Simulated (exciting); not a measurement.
## RbBr: the Rb L₃ edge from the Bethe–Salpeter equation

Wanted: the near-edge spectrum and the bound core excitons at the Rb L₃ edge of RbBr.

Method: X-ray absorption, core-level Bethe-Salpeter equation, exchange and statically screened direct term, Tamm-Dancoff, all-electron LAPW+lo LDA, in exciting sodium.

## Step 1: Starting point

It takes space group Pm-3m (No. 221, cubic). Conventional cell: a = 4.126 Å, b = 4.126 Å, c = 4.126 Å, α = 90.00°, β = 90.00°, γ = 90.00°. Nearest to Rb lie 8 Br at 3.57 Å. Nearest to Br lie 8 Rb at 3.57 Å. Farther neighbours and most contacts between anions are not listed.

As a file:

```
Rb Br
1.0
     4.12608    0.00000    0.00000
     0.00000    4.12608    0.00000
     0.00000    0.00000    4.12608
Rb Br
1 1
Direct
  0.00000 0.00000 0.00000
  0.50000 0.50000 0.50000
```

Differences between curves are given as r.m.s. difference over r.m.s. height.

## Step 2: The self-consistent potential

The species files are the program's own, with muffin-tin radii set in the input.

input.xml

```
<input>
  <title>RbBr</title>
  <structure speciespath="." autormt="false" epslat="1.0e-5">
    <crystal>
      <basevect>7.7971560646 0.0000000000 0.0000000000</basevect>
      <basevect>0.0000000000 7.7971560646 0.0000000000</basevect>
      <basevect>0.0000000000 0.0000000000 7.7971560646</basevect>
    </crystal>
    <species speciesfile="Rb.xml" rmt="2.464">
      <atom coord="0.0000000000 0.0000000000 0.0000000000"/>
    </species>
    <species speciesfile="Br.xml" rmt="2.300">
      <atom coord="0.5000000000 0.5000000000 0.5000000000"/>
    </species>
  </structure>
  <groundstate do="fromscratch" xctype="LDA_PW" ngridk="4 4 4" rgkmax="7" gmaxvr="14" nempty="8" swidth="0.001" maxscl="100" epsengy="1e-5"/>
</input>
```

Launch:

```sh
$ OMP_NUM_THREADS=1 mpirun -n 4 exciting
```

Numbers of over 12 decimals in the logs are rounded to 6 here.

The log of the run:

```text
EXCITING SODIUM started
********************************************************************************
* Ground-state run starting from atomic densities                              *
********************************************************************************
+ Starting initialization                                                      +
[... lattice and species ...]
 Spin treatment                             :    spin-unpolarised
 Number of Bravais lattice symmetries       :      48
[...]
+ Self-consistent loop stopped                                                 +
 STATE.OUT is written
********************************************************************************
* Groundstate module stopped                                                   *
********************************************************************************
 Total time spent (seconds)                 :        28.44
- CAUTION! Warnings have been written in file WARNING.OUT !                    -
| EXCITING SODIUM stopped                                                      =
[key lines of the parts left out:]
Total energy                               :     -5581.44266142
Fermi energy                               :         0.09120297
```

Wall time 30 s (4 MPI ranks of Intel Xeon at 2.70GHz, shared host).

The warnings file holds hints only, no warning.

The mesh shows a gap of 3.68 eV. Core levels (Dirac, from the valence top):

```
atom  level  energy (eV)
  Rb  2s1/2      -1997.5
  Rb  2p1/2      -1812.6
  Rb  2p3/2      -1752.0
  Rb  3s1/2       -289.9
  Rb  3p1/2       -223.7
  Rb  3p3/2       -214.5
  Rb  3d3/2        -98.1
  Rb  3d5/2        -96.6
```

## Step 3: A richer basis for the empty states

Each species file gets more local orbitals, built from u and its energy derivative at 0.15 Ha and u at 0.9 Ha.

input.xml is that of step 2.

SPECIES.xml, added lines

```
<lo l="L">  <!-- L = 0, 1, 2 -->
  <wf matchingOrder="0" trialEnergy="0.1500" searchE="false"/>
  <wf matchingOrder="1" trialEnergy="0.1500" searchE="false"/>
  <wf matchingOrder="0" trialEnergy="0.9000" searchE="false"/>
</lo>
```

Launch:

```sh
$ OMP_NUM_THREADS=1 mpirun -n 4 exciting
```

The log of the run:

```text
EXCITING SODIUM started
********************************************************************************
* Ground-state run starting from atomic densities                              *
********************************************************************************
+ Starting initialization                                                      +
[... lattice and species ...]
 Spin treatment                             :    spin-unpolarised
 Number of Bravais lattice symmetries       :      48
[...]
+ Self-consistent loop stopped                                                 +
 STATE.OUT is written
********************************************************************************
* Groundstate module stopped                                                   *
********************************************************************************
 Total time spent (seconds)                 :        24.12
- CAUTION! Warnings have been written in file WARNING.OUT !                    -
| EXCITING SODIUM stopped                                                      =
[key lines of the parts left out:]
Total energy                               :     -5581.44281544
Fermi energy                               :         0.09127686
```

Wall time 26 s (4 MPI ranks).

Against the first ground state the total energy moves by -2 meV an atom and the gap by 0.00 eV.

## Step 4: Screening, kernels and BSE for Rb atom 1

The absorber has 8 Br at 3.57 Å (cubic, site symmetry m-3m).

Changes to input.xml since step 3:

```diff
@@ -15,3 +15,19 @@
   </structure>
-  <groundstate do="fromscratch" xctype="LDA_PW" ngridk="4 4 4" rgkmax="7" gmaxvr="14" nempty="8" swidth="0.001" maxscl="100" epsengy="1e-5"/>
+  <groundstate do="skip" xctype="LDA_PW" ngridk="4 4 4" rgkmax="7" gmaxvr="14" nempty="8" swidth="0.001" maxscl="100" epsengy="1e-5"/>
+  <xs xstype="BSE" ngridk="3 3 3" ngridq="3 3 3" vkloff="0.097 0.273 0.493" rgkmax="7" nempty="35" gqmax="3" lmaxapwwf="5" lmaxemat="3" broad="0.02352" tevout="true">
+    <energywindow intv="64.078 65.695" points="439"/>
+    <screening screentype="full" nempty="56"/>
+    <BSE xas="true" xasspecies="1" xasatom="1" xasedge="L3" bsetype="singlet" nstlxas="1 31"/>
+    <qpointset>
+      <qpoint>0 0 0</qpoint>
+    </qpointset>
+    <plan>
+      <doonly task="xsgeneigvec"/>
+      <doonly task="writepmatxs"/>
+      <doonly task="scrgeneigvec"/>
+      <doonly task="scrwritepmat"/>
+      <doonly task="screen"/>
+      <doonly task="scrcoulint"/>
+    </plan>
+  </xs>
 </input>
```

input.xml for the exchange start (cutoff and plan only)

```
  gqmax="2"
  <plan>
    <doonly task="exccoulint"/>
  </plan>
```

input.xml for the last start (plan only)

```
  <plan>
    <doonly task="bse"/>
  </plan>
```

Launch:

```sh
$ OMP_NUM_THREADS=1 mpirun -n 4 exciting
$ OMP_NUM_THREADS=1 mpirun -n 4 exciting
$ OMP_NUM_THREADS=4 exciting
```

The log of the run:

```text
| EXCITING SODIUM started for task xsgeneigvec ( 301)                          =
One-shot GS runs for BSE calculations
One-shot GS runs for k+qmt/2 grids
Info(xsgeneigvec): Generating eigenvectors for Q-point      1
Info(xsgeneigvec): Generation of eigenvectors finished
| EXCITING SODIUM started for task writepmatxs ( 320)                          =
Info(writepmatxs): Momentum matrix elements finished
| EXCITING SODIUM started for task scrgeneigvec ( 401)                         =
One-shot GS runs for BSE calculations
One-shot GS runs for k+qmt/2 grids
[...]
Info(setup_bse_block): Setting up RR part of hamiltonian
Info(setup_bse_block): Singlet spin state
Info(bse): Diagonalizing RR Hamiltonian (TDA)
Info(bse): Invoking Lapack routine ZHEEVR
      3348 eigen solutions found in the interval:
         i1=       1 i2=    3348
Info(bse): Writing excition energies and oscillator strengths to text file.
Info(makespectrum_dist): Making spectrum using formula for coupling with time reversed AR basis.
Info(makespectrum_dist): Using formalism for vanishing momentum transfer.
Info(writederived): Writing quantities derived from the macroscopic dielectric function.
Info(bselauncher): Spectrum finished for iqmt=  1
Info(bselauncher): All done for BSE type singlet
```

Wall time 9.6 min (4 MPI ranks).

Wall time by task: xsgeneigvec 6.1 s, writepmatxs 6.5 s, scrgeneigvec 3.2 s, scrwritepmat 3.8 s, screen 16 s, scrcoulint 81 s, exccoulint 6.7 min, bse 56 s.

The Rb L₃ spectrum of Rb atom 1 (energy from the Kohn–Sham onset, core level to the lowest empty state found on the meshes used, 1755.64 eV; the ground-state mesh sets it, and the shifted mesh has its lowest transition 0.86 eV above it; Im ε scaled to the maximum of the singlet run; cut below the end of the band set):

```
E (eV)  Im ε
  -5.5  0.02
  -5.0  0.03
  -4.5  0.03
  -4.0  0.04
  -3.5  0.06
  -3.0  0.08
  -2.5  0.12
  -2.0  0.19
  -1.5  0.34
  -1.0  0.65
  -0.5  0.87
   0.0  0.99
   0.5  0.66
   1.0  0.40
   1.5  0.31
   2.0  0.28
   2.5  0.25
   3.0  0.22
   3.5  0.22
   4.0  0.24
   4.5  0.28
   5.0  0.31
   5.5  0.29
   6.0  0.23
   6.5  0.19
   7.0  0.18
   7.5  0.17
   8.0  0.15
   8.5  0.14
   9.0  0.15
   9.5  0.17
  10.0  0.18
  10.5  0.19
  11.0  0.21
  11.5  0.22
  12.0  0.22
  12.5  0.22
  13.0  0.20
  13.5  0.18
  14.0  0.17
  14.5  0.17
  15.0  0.16
  15.5  0.16
  16.0  0.16
  16.5  0.15
  17.0  0.13
  17.5  0.13
  18.0  0.12
  18.5  0.11
  19.0  0.12
  19.5  0.13
  20.0  0.13
  20.5  0.13
  21.0  0.12
  21.5  0.11
  22.0  0.10
```

Maxima (height): -0.1 eV (1.00), 5.1 eV (0.31) and 12.2 eV (0.22).

The Hamiltonian has 3348 rows. The lowest groups of eigenvalues and the brightest ones, on the scale above (the program counts from the shifted mesh's onset, 0.86 eV higher). Core spinors bring spin-forbidden partners, so dark means forbidden by spin or by symmetry, and the shifted mesh splits states that symmetry would keep together:

```
energy (eV)  states within 10 meV  relative strength
     -1.164                     4               0.12
     -0.804                     4               0.85
     -0.752                     4               0.79
     -0.149                     4               0.26
      0.009                     4               1.00
      0.033                     4               0.94
      0.049                     4               0.75
      5.035                     4               0.30
```

## Step 5: Independent particles

Changes to input.xml since step 4:

```diff
@@ -19,3 +19,3 @@
     <screening screentype="full" nempty="56"/>
-    <BSE xas="true" xasspecies="1" xasatom="1" xasedge="L3" bsetype="singlet" nstlxas="1 31"/>
+    <BSE xas="true" xasspecies="1" xasatom="1" xasedge="L3" bsetype="IP" nstlxas="1 31"/>
     <qpointset>
@@ -24,8 +24,3 @@
     <plan>
-      <doonly task="xsgeneigvec"/>
-      <doonly task="writepmatxs"/>
-      <doonly task="scrgeneigvec"/>
-      <doonly task="scrwritepmat"/>
-      <doonly task="screen"/>
-      <doonly task="scrcoulint"/>
+      <doonly task="bse"/>
     </plan>
```

Launch:

```sh
$ OMP_NUM_THREADS=4 exciting
```

The log of the run:

```text
| EXCITING SODIUM started for task bse ( 445)                                  =
Info(bselauncher): Init time:    0.888004
Info(bselauncher): Setting up and diagonalizing BSE Hamiltonian.
Info(bselauncher): Using momentum transfer vectors from list :   1 to  1
Info(bselauncher): Distributing qmt-points over   1 processes.
Info(bselauncher): BSE type: IP
Info(bselauncher): Momentum transfer list index: iqmt=  1
Info(bselauncher): Momentum transfer: vqmtl=   0.000   0.000   0.000
Info(bse): Inspecting occupations...
Info(setranges_modxs): Number of non-reduced k-points:       27
[...]
highest unoccupied state:  44
  Opening gap with a scissor of:      0.000/H      0.000/eV
Info(select_transitions): Number of participating transitions:    3348
Info(bse): Selecting transitions...
Info(bse):bsegap (eV):  1756.498895
Info(bse): IP requested, nothing much to do
Info(bse): Writing excition energies and oscillator strengths to text file.
Info(makespectrum_dist): Making spectrum using formula for coupling with time reversed AR basis.
Info(makespectrum_dist): Using formalism for vanishing momentum transfer.
Info(writederived): Writing quantities derived from the macroscopic dielectric function.
Info(bselauncher): Spectrum finished for iqmt=  1
Info(bselauncher): All done for BSE type IP
```

Run time: 3 s. Hardware: 4 threads.

Maxima (height): 5.4 eV (0.36), 8.7 eV (0.44), 14.4 eV (0.31), 17.6 eV (0.28) and 21.4 eV (0.24). Against the singlet run the r.m.s. difference is 86 %. The highest maximum lies at 8.7 eV (0.44), against -0.1 eV (1.00).

## Step 6: Exchange alone

Changes to input.xml since step 5:

```diff
@@ -19,3 +19,3 @@
     <screening screentype="full" nempty="56"/>
-    <BSE xas="true" xasspecies="1" xasatom="1" xasedge="L3" bsetype="IP" nstlxas="1 31"/>
+    <BSE xas="true" xasspecies="1" xasatom="1" xasedge="L3" bsetype="RPA" nstlxas="1 31"/>
     <qpointset>
```

Launch:

```sh
$ OMP_NUM_THREADS=4 exciting
```

The log of the run:

```text
| EXCITING SODIUM started for task bse ( 445)                                  =
Info(bselauncher): Init time:    0.878689
Info(bselauncher): Setting up and diagonalizing BSE Hamiltonian.
Info(bselauncher): Using momentum transfer vectors from list :   1 to  1
Info(bselauncher): Distributing qmt-points over   1 processes.
Info(bselauncher): BSE type: RPA
Info(bselauncher): Momentum transfer list index: iqmt=  1
Info(bselauncher): Momentum transfer: vqmtl=   0.000   0.000   0.000
Info(bse): Inspecting occupations...
Info(setranges_modxs): Number of non-reduced k-points:       27
[...]
Info(setup_bse_block): Setting up RR part of hamiltonian
Info(setup_bse_block): Using RPA approximation
Info(bse): Diagonalizing RR Hamiltonian (TDA)
Info(bse): Invoking Lapack routine ZHEEVR
      3348 eigen solutions found in the interval:
         i1=       1 i2=    3348
Info(bse): Writing excition energies and oscillator strengths to text file.
Info(makespectrum_dist): Making spectrum using formula for coupling with time reversed AR basis.
Info(makespectrum_dist): Using formalism for vanishing momentum transfer.
Info(writederived): Writing quantities derived from the macroscopic dielectric function.
Info(bselauncher): Spectrum finished for iqmt=  1
Info(bselauncher): All done for BSE type RPA
```

It took 63 s on 4 threads.

Maxima (height): 5.4 eV (0.36), 8.7 eV (0.44), 14.4 eV (0.31), 17.6 eV (0.28) and 21.4 eV (0.24). The spectrum is that of the independent-particle run within 1 %.

## Step 7: Direct term alone

Changes to input.xml since step 6:

```diff
@@ -19,3 +19,3 @@
     <screening screentype="full" nempty="56"/>
-    <BSE xas="true" xasspecies="1" xasatom="1" xasedge="L3" bsetype="RPA" nstlxas="1 31"/>
+    <BSE xas="true" xasspecies="1" xasatom="1" xasedge="L3" bsetype="triplet" nstlxas="1 31"/>
     <qpointset>
```

Launch:

```sh
$ OMP_NUM_THREADS=4 exciting
```

The log of the run:

```text
| EXCITING SODIUM started for task bse ( 445)                                  =
Info(bselauncher): Init time:    0.835322
Info(bselauncher): Setting up and diagonalizing BSE Hamiltonian.
Info(bselauncher): Using momentum transfer vectors from list :   1 to  1
Info(bselauncher): Distributing qmt-points over   1 processes.
Info(bselauncher): BSE type: triplet
Info(bselauncher): Momentum transfer list index: iqmt=  1
Info(bselauncher): Momentum transfer: vqmtl=   0.000   0.000   0.000
Info(bse): Inspecting occupations...
[...]
Info(setup_bse_block): Setting up RR part of hamiltonian
Info(setup_bse_block): Triplet spin state
Info(bse): Diagonalizing RR Hamiltonian (TDA)
Info(bse): Invoking Lapack routine ZHEEVR
      3348 eigen solutions found in the interval:
         i1=       1 i2=    3348
Info(bse): Writing excition energies and oscillator strengths to text file.
Info(makespectrum_dist): Making spectrum using formula for coupling with time reversed AR basis.
Info(makespectrum_dist): Using formalism for vanishing momentum transfer.
Info(writederived): Writing quantities derived from the macroscopic dielectric function.
Info(bselauncher): Spectrum finished for iqmt=  1
Info(bselauncher): All done for BSE type triplet
```

Wall time 64 s (4 threads).

Maxima (height): -0.1 eV (1.00), 5.1 eV (0.31) and 12.2 eV (0.22). The spectrum is that of the singlet run within 1 %.

## Step 8: Broadening

Changed against the first singlet run: half width (eV) from 0.64 to 1.92.

Changes to input.xml since step 7:

```diff
@@ -16,6 +16,6 @@
   <groundstate do="skip" xctype="LDA_PW" ngridk="4 4 4" rgkmax="7" gmaxvr="14" nempty="8" swidth="0.001" maxscl="100" epsengy="1e-5"/>
-  <xs xstype="BSE" ngridk="3 3 3" ngridq="3 3 3" vkloff="0.097 0.273 0.493" rgkmax="7" nempty="35" gqmax="3" lmaxapwwf="5" lmaxemat="3" broad="0.02352" tevout="true">
+  <xs xstype="BSE" ngridk="3 3 3" ngridq="3 3 3" vkloff="0.097 0.273 0.493" rgkmax="7" nempty="35" gqmax="3" lmaxapwwf="5" lmaxemat="3" broad="0.07056" tevout="true">
     <energywindow intv="64.078 65.695" points="439"/>
     <screening screentype="full" nempty="56"/>
-    <BSE xas="true" xasspecies="1" xasatom="1" xasedge="L3" bsetype="triplet" nstlxas="1 31"/>
+    <BSE xas="true" xasspecies="1" xasatom="1" xasedge="L3" bsetype="singlet" nstlxas="1 31"/>
     <qpointset>
```

Launch:

```sh
$ OMP_NUM_THREADS=4 exciting
```

The log of the run:

```text
| EXCITING SODIUM started for task bse ( 445)                                  =
Info(bselauncher): Init time:    1.224261
Info(bselauncher): Setting up and diagonalizing BSE Hamiltonian.
Info(bselauncher): Using momentum transfer vectors from list :   1 to  1
Info(bselauncher): Distributing qmt-points over   1 processes.
Info(bselauncher): BSE type: singlet
Info(bselauncher): Momentum transfer list index: iqmt=  1
Info(bselauncher): Momentum transfer: vqmtl=   0.000   0.000   0.000
Info(bse): Inspecting occupations...
[...]
Info(setup_bse_block): Setting up RR part of hamiltonian
Info(setup_bse_block): Singlet spin state
Info(bse): Diagonalizing RR Hamiltonian (TDA)
Info(bse): Invoking Lapack routine ZHEEVR
      3348 eigen solutions found in the interval:
         i1=       1 i2=    3348
Info(bse): Writing excition energies and oscillator strengths to text file.
Info(makespectrum_dist): Making spectrum using formula for coupling with time reversed AR basis.
Info(makespectrum_dist): Using formalism for vanishing momentum transfer.
Info(writederived): Writing quantities derived from the macroscopic dielectric function.
Info(bselauncher): Spectrum finished for iqmt=  1
Info(bselauncher): All done for BSE type singlet
```

Elapsed: 60 s, on 4 threads.

The spectrum differs from the singlet run by 38 % r.m.s. The highest maximum lies at -0.1 eV (0.46), against -0.1 eV (1.00). Only the width of each line changes; the area stays. A table step wider than the lines misses their tops.

```
E (eV)  first run  this run
 -11.0       0.01      0.02
 -10.0       0.01      0.02
  -9.0       0.01      0.03
  -8.0       0.01      0.03
  -7.0       0.02      0.04
  -6.0       0.02      0.06
  -5.0       0.03      0.08
  -4.0       0.04      0.11
  -3.0       0.08      0.17
  -2.0       0.19      0.27
  -1.0       0.65      0.40
   0.0       0.99      0.46
   1.0       0.40      0.39
   2.0       0.28      0.31
   3.0       0.22      0.27
   4.0       0.24      0.25
   5.0       0.31      0.24
   6.0       0.23      0.22
   7.0       0.18      0.20
   8.0       0.15      0.18
   9.0       0.15      0.17
  10.0       0.18      0.18
  11.0       0.21      0.19
  12.0       0.22      0.19
  13.0       0.20      0.18
  14.0       0.17      0.17
  15.0       0.16      0.16
  16.0       0.16      0.15
  17.0       0.13      0.14
  18.0       0.12      0.13
  19.0       0.12      0.12
  20.0       0.13      0.12
  21.0       0.12      0.11
  22.0       0.10      0.10
```

(Continued in part 2 of 2.)

[Banner, clock and machine lines of the logs are left out without a mark of their own.]

[Logs are printed without paths, hosts, clocks, repeated set-up lines and the standing remarks that a program may print on its own settings, such as how far it seeks lower states.]

[Hosts, paths, dates, database ids (printed as entryN), source tags and the programs' standing remarks are cut or masked in the printed files.]
